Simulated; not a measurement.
# Angle-resolved view of monolayer PbBiIO2, part 3 of 4

Wanted: the bands by layer, the work function or ionisation potential, and valence spectra of monolayer PbBiIO2. Spin–orbit coupling is left out of the bands unless a step names it.

DFT, LDA, plane-wave PAW, default files, scalar-relativistic.

So far, gap on the k-mesh (eV): step 2 (the crystal that the slab is cut from) 1.67.

### Step 4. Bands by layer (continued)

The DOS has structure finer than the step of the table below, so its rows give means over 1 eV, whole bins alone (the curve runs from -24.1 to 6.00 eV). Peaks (eV: height): total -22.2: 40.0, -15.6: 27.1, -2.7: 7.41, -1.3: 7.81; O 2p -4.7: 2.92, -2.7: 5.15, -2.0: 3.03, -1.3: 3.60; I 5p -2.6: 0.688, -1.3: 2.39, -0.8: 4.70; I 5s -11.2: 2.51; Bi 6s -9.7: 1.73, -0.4: 0.325.

DOS against E, zero at the valence-band maximum; means over each step; 7 of 11 lines; values in states/eV/cell:

```csv
E (eV),total,O 2p,I 5p,I 5s,Bi 6s,Pb 6s,Bi 6p
-23,0.0187,2.6e-5,0,0,0,4.0e-6,1.1e-5
-22,9.98,0.0166,0.00206,8.2e-4,3.8e-4,9.5e-4,0.00260
-21,0,0,0,0,0,0,0
-20,0,0,0,0,0,0,0
-19,0,0,0,0,3.1e-6,2.6e-6,0
-18,1.56,0.00518,0.00283,0.00116,0.0902,0.0587,0.0871
-17,2.44,0.00585,5.0e-4,2.5e-5,0.0134,0.0175,0.100
-16,5.63,0.0436,3.5e-4,3.8e-4,0.00362,0.00249,0.00421
-15,4.34,0.0273,6.6e-4,4.6e-4,0.0146,0.0115,0.0380
-14,0.0332,2.2e-4,0,0,9.2e-6,4.2e-6,1.2e-4
-13,0,0,0,0,0,0,0
-12,0.547,0.00749,0.00452,0.426,0.0590,0.00215,0.0342
-11,1.48,0.0150,0.00833,1.31,0.0739,0.00157,0.0560
-10,1.35,0.202,0.0283,0.0599,0.971,0.0193,0.00628
-9,0.619,0.0772,0.0126,0.0902,0.364,0.0467,0.00450
-8,0.598,0.204,0.00177,0.00194,0.00228,0.365,4.3e-5
-7,1.10,0.278,0.00387,0.00186,0.0313,0.699,1.7e-4
-6,0.296,0.0378,0.00256,0.00198,0.0283,0.183,1.1e-4
-5,1.52,0.918,0.0900,0.0219,0.00780,0.00472,0.313
-4,2.57,1.53,0.241,0.0180,0.00418,0.00959,0.532
-3,3.25,2.15,0.278,0.00613,0.0476,0.0239,0.373
-2,2.88,1.96,0.454,0.00382,0.0166,0.0560,0.155
-1,5.93,2.06,2.85,0.00405,0.132,0.281,0.164
0,1.85,0.346,1.31,0.00225,0.0795,0.0319,0.0338
1,0.00436,5.5e-5,5.5e-5,1.3e-4,3.4e-6,4.1e-5,0.00317
2,0.297,0.0169,0.0167,0.00370,0.00103,0.00599,0.116
3,2.31,0.240,0.142,0.00528,0.00460,0.0588,0.741
4,4.11,0.574,0.227,0.0286,0.0349,0.0505,1.45
5,3.73,0.545,0.237,0.00884,0.0113,0.0282,1.25
```

Sums over each group's atoms; a table of it gives point samples, which can step over narrow peaks. The DOS of the group by E, zero at the valence-band maximum; 7 of 10 lines; values in states/eV:

```csv
E (eV),layer 3: O 2p,layer 1: I 5p,layer 1: I 5s,layer 2: Bi 6s,other layers: Pb 6s,layer 2: Bi 6p,other layers: Pb 6p
-24,0,0,0,0,0,0,0
-22,0.0190,0.00264,9.1e-4,3.5e-4,6.1e-4,0.00169,0.00324
-20,0,0,0,0,0,0,0
-18,0.00441,0.00421,0.00238,0.133,0.0992,0.102,0.130
-16,0.00552,1.3e-5,1.3e-5,1.1e-4,5.8e-5,2.0e-4,9.2e-5
-14,0,0,0,0,0,0,0
-12,0.00344,0.00155,0.178,0.0284,0.00101,0.0154,9.7e-4
-10,0.207,0.0271,0.0465,0.983,0.0129,0.00473,2.3e-4
-8,0.295,0.00279,0.00303,0.00168,0.511,5.9e-5,0.00655
-6,0.0130,0.00174,0.00173,0.0215,0.104,3.1e-5,0.00652
-4,2.11,0.274,0.0249,5.7e-4,0.0206,0.639,0.261
-2,2.55,0.633,0.00402,0.0158,0.0810,0.236,0.208
0,0.0177,0.745,1.0e-4,0.00290,2.0e-4,0.0103,0.00212
2,9.4e-4,0.00604,0.00142,0.00124,0.00503,0.0101,0.0728
4,0.650,0.212,0.0482,0.0545,0.0355,1.76,1.19
```

Simulated valence spectra by photon energy, shown to 13 eV, since a deeper line would dwarf them at some energies; the 100 % can be that line's tail at the edge; this run's widths, added to any smearing of the DOS itself: Gaussian 0.15 eV, Lorentzian 0.05 eV plus 0.05 an eV of depth. Table of intensity by binding energy, zero at the valence-band maximum; values in % of the maximum within 13 eV:

```csv
binding energy (eV),100 eV,1486.7 eV,8047.8 eV,9251.7 eV
-1,1.18,1.33,1.31,1.30
0,7.73,19.5,18.2,18.0
1,47.9,53.6,56.0,56.4
2,68.9,22.1,23.2,23.5
3,44.5,14.1,17.8,18.3
4,49.7,16.4,21.0,21.6
5,17.8,6.83,9.16,9.47
6,4.72,5.19,8.31,8.87
7,11.3,11.1,21.2,23.0
8,8.49,8.31,15.0,16.1
9,7.72,13.4,23.4,25.2
10,11.6,20.6,36.7,39.5
11,18.7,37.5,57.1,60.5
12,10.9,22.6,30.2,31.3
```

Maxima picked by a test of local sharpness, so broad peaks and shoulders can be missing; peaks within 0.45 eV of a curve's cut are left out. Valence peaks, by row, the first 40 of 53 rows:

```csv
photon energy (eV),binding energy (eV),height (% of the maximum within 13 eV),main shell,its share (%)
100,22.17,329.5,Bi 5d,99.29
100,17.32,62.66,O 2s,59.62
100,15.57,137.3,Pb 5d,91.13
100,11.27,22.13,I 5s,77.56
100,9.722,12.44,O 2p,39.2
100,7.172,12.73,O 2p,68.12
100,4.572,54.58,O 2p,90.71
100,4.072,50.5,O 2p,90.48
100,3.172,46.89,O 2p,91.11
100,2.622,100,O 2p,93.66
100,2.022,70.16,O 2p,91.72
100,1.272,88.32,O 2p,86.38
100,0.5724,75.95,O 2p,70.68
1487,22.17,477.6,Bi 5d,99.31
1487,17.27,94.36,Pb 5d,57.19
1487,15.57,381.9,Pb 5d,97.05
1487,11.27,44.79,I 5s,78.26
1487,9.722,22.04,Bi 6s,50.84
1487,7.172,12.12,Pb 6s,55.04
1487,4.572,18.03,Bi 6p,30.15
1487,4.022,16.39,I 5p,30.55
1487,3.822,16.42,I 5p,35.64
1487,3.122,14.93,I 5p,37.85
1487,2.622,25.04,I 5p,38.82
1487,2.022,22.27,I 5p,56.44
1487,1.272,54.83,I 5p,72.02
1487,0.6224,100,I 5p,88.54
8048,22.17,387.4,Bi 5d,99.34
8048,17.22,71.67,Pb 5d,68.1
8048,15.57,336.5,Pb 5d,97.69
8048,11.27,68.19,I 5s,82.78
8048,9.722,40.19,Bi 6s,68.62
8048,7.172,23.41,Pb 6s,78.74
8048,4.572,24.78,Bi 6p,47.46
8048,4.022,21.07,Bi 6p,45.3
8048,3.122,18.34,Bi 6p,32.01
8048,2.622,30.25,Bi 6p,32.15
8048,2.022,23.42,I 5p,48.22
8048,1.272,61.67,I 5p,57.54
8048,0.6224,100,I 5p,79.56
```

From the valence-band maximum. Table of planar mean, electrostatic potential by z:

z (Å), planar mean, electrostatic potential (eV) and a bar from the least value:
```
        0       5.50 ############################
        1       4.48 ##########################
        2       4.47 ##########################
        3       4.47 ##########################
        4       4.47 ##########################
        5       4.45 ##########################
        6       4.12 #########################
        7      -0.84 ################
        8      -4.81 #########
        9      -5.94 ######
       10      -9.37 
       11      -2.06 ##############
       12       0.46 ##################
       13       5.49 ############################
       14       6.64 ##############################
       15       6.69 ##############################
       16       6.70 ##############################
       17       6.70 ##############################
       18       6.70 ##############################
       19       6.22 #############################
```

The intensity has structure finer than the step of the table below, so its rows give means over 1 eV, whole bins alone (the curve runs from -24.1 to 1.40 eV). Peaks (eV: height): O K -4.6: 55.0, -2.6: 99.0, -1.3: 82.9; O K, E along x -4.6: 59.3, -2.6: 86.2, -2.0: 88.2, -1.4: 92.9; O K, E along y -4.6: 59.3, -2.6: 86.2, -2.0: 88.2, -1.4: 92.9; O K, E along z -3.9: 66.2, -2.6: 125, -0.6: 117.

Shapes are the site's partial DOS without matrix elements, which overweights lines from ligand s bands. Intensity against emission energy less the core level's binding energy, zero at the valence-band maximum; means over each step; values in % of the unpolarised maximum:

```csv
emission energy less the core level's binding energy (eV),O K,"O K, E along x","O K, E along y","O K, E along z"
-23,0.176,0.188,0.188,0.151
-22,0.288,0.315,0.315,0.234
-21,0.145,0.158,0.158,0.119
-20,0.117,0.127,0.127,0.0974
-19,0.147,0.163,0.163,0.114
-18,0.278,0.318,0.318,0.196
-17,0.407,0.446,0.446,0.328
-16,1.01,1.24,1.24,0.534
-15,1.01,1.13,1.13,0.783
-14,0.421,0.427,0.427,0.408
-13,0.387,0.400,0.400,0.361
-12,0.711,0.647,0.647,0.840
-11,1.66,1.90,1.90,1.18
-10,5.00,5.84,5.84,3.33
-9,4.08,3.98,3.98,4.26
-8,6.81,8.84,8.84,2.75
-7,8.58,9.90,9.90,5.94
-6,4.86,4.85,4.85,4.88
-5,27.5,29.6,29.6,23.3
-4,49.5,45.9,45.9,56.6
-3,65.3,60.3,60.3,75.2
-2,70.5,78.9,78.9,53.8
-1,63.3,56.7,56.7,76.3
0,15.7,10.5,10.5,26.0
```

The spectra weight each projected shell by its atomic cross section (Dirac–Hartree–Slater) and angular factor, for unpolarised light with the analyser at 90° from the beam. Broadening, on top of any smearing of the DOS itself: a Gaussian of 0.15 eV and a Lorentzian of 0.05 eV plus 0.05 times the binding energy (full widths), Fermi edge at 300 K. Each atom is damped by exp[−depth/(λ cos θ)], θ = 60° from the normal, λ from the universal curve. Curves are cut 10 eV under the photon energy, above any shell that the free atom's threshold puts out of reach, or at the lower edge of the window: 24.1 eV at 100 eV, 24.1 eV at 1486.7 eV, 24.1 eV at 8047.8 eV and 24.1 eV at 9251.7 eV. Dipole terms alone, which is rough above 3 keV; no background, satellites or final-state effects.

Share of each shell in the spectrum's area (%), by photon energy:

```csv
shell,100 eV,1486.7 eV,8047.8 eV,9251.7 eV
I 5s,2.1,3.0,5.3,5.9
I 5p,2.0,6.1,6.1,6.2
Bi 6s,0.3,1.4,3.8,4.4
Bi 6p,0.3,0.9,2.1,2.3
Bi 5d,48.4,47.7,42.8,41.6
O 2s,7.7,4.1,1.7,1.6
O 2p,21.4,0.6,0.0,0.0
Pb 6s,0.1,0.9,2.9,3.3
Pb 5d,17.4,35.0,34.3,33.5
```

Regions along c: top from 11.2 to 16.1 Å, middle from 9.4 to 10.2 Å, bottom from 3.5 to 8.4 Å.

States with weight above 0.08 nearest the zero at M of the zone, within the window kept, -7.2 to 5.7 eV (levels that the program groups as degenerate share a row):

```csv
E (eV),"weight, total","weight, top","weight, middle","weight, bottom"
-4.14,2.00,0.26,0.45,0.45
-3.27,1.00,0.11,0.06,0.11
-1.89,2.00,1.10,0.09,0.25
-1.84,1.00,0.10,0.09,0.49
-1.43,1.00,0.00,0.06,0.08
-1.17,1.00,0.00,0.05,0.10
-0.39,1.00,0.47,0.04,0.10
2.97,2.00,0.31,0.32,0.89
4.16,1.00,0.37,0.12,0.04
5.15,2.00,0.26,0.25,0.85
```

States with weight above 0.08 nearest the zero at Γ of the zone, within the window kept, -7.2 to 5.7 eV (levels that the program groups as degenerate share a row):

```csv
E (eV),"weight, total","weight, top","weight, middle","weight, bottom"
-4.68,2.00,0.02,0.28,0.31
-2.02,2.00,0.01,0.14,0.26
-1.86,1.00,0.00,0.20,0.28
-1.24,1.00,0.35,0.15,0.09
-0.58,1.00,0.21,0.09,0.27
-0.51,2.00,1.37,0.06,0.03
1.64,1.00,0.24,0.10,0.13
2.10,1.00,0.06,0.03,0.61
4.64,1.00,0.01,0.02,0.40
4.71,2.00,0.34,0.56,0.49
```

States with weight above 0.08 nearest the zero at X of the zone, within the window kept, -7.2 to 5.7 eV (levels that the program groups as degenerate share a row):

```csv
E (eV),"weight, total","weight, top","weight, middle","weight, bottom"
-3.92,1.00,0.15,0.09,0.18
-3.75,1.00,0.11,0.23,0.18
-3.63,1.00,0.01,0.15,0.09
-3.18,1.00,0.00,0.07,0.21
-2.65,1.00,0.25,0.10,0.26
-1.12,1.00,0.06,0.07,0.42
-0.56,1.00,0.40,0.08,0.06
-0.55,1.00,0.41,0.07,0.11
0.00,1.00,0.78,0.01,0.00
3.02,1.00,0.01,0.04,0.77
```

The largest force component on a free atom is 0.102 eV/Å. The relaxation held a dispersion term that this run leaves out, so the two needn't agree; the term doesn't enter the levels.

Cost of the run (SCF, states at listed k-points, fields at the nuclei and DOS, LDA, BiPbIO2, 5 atoms, k-mesh 6×6×1, cutoff 420 eV): 37 s of wall time on 2 threads of Arm Neoverse V2, shared host.

(Part 3 of 4 ends here.)

[Logs are printed without paths, hosts, clocks, repeated set-up lines and the standing remarks that a program may print on its own settings, such as how far it seeks lower states.]

[Hosts, paths, dates, database ids (printed as entryN), source tags and the programs' standing remarks are cut or masked in the printed files.]

[Maps of the electrostatic potential energy from the program leave out the sawtooth potential of an applied field or a dipole correction, so their vacuum need not be flat; work functions include it.]
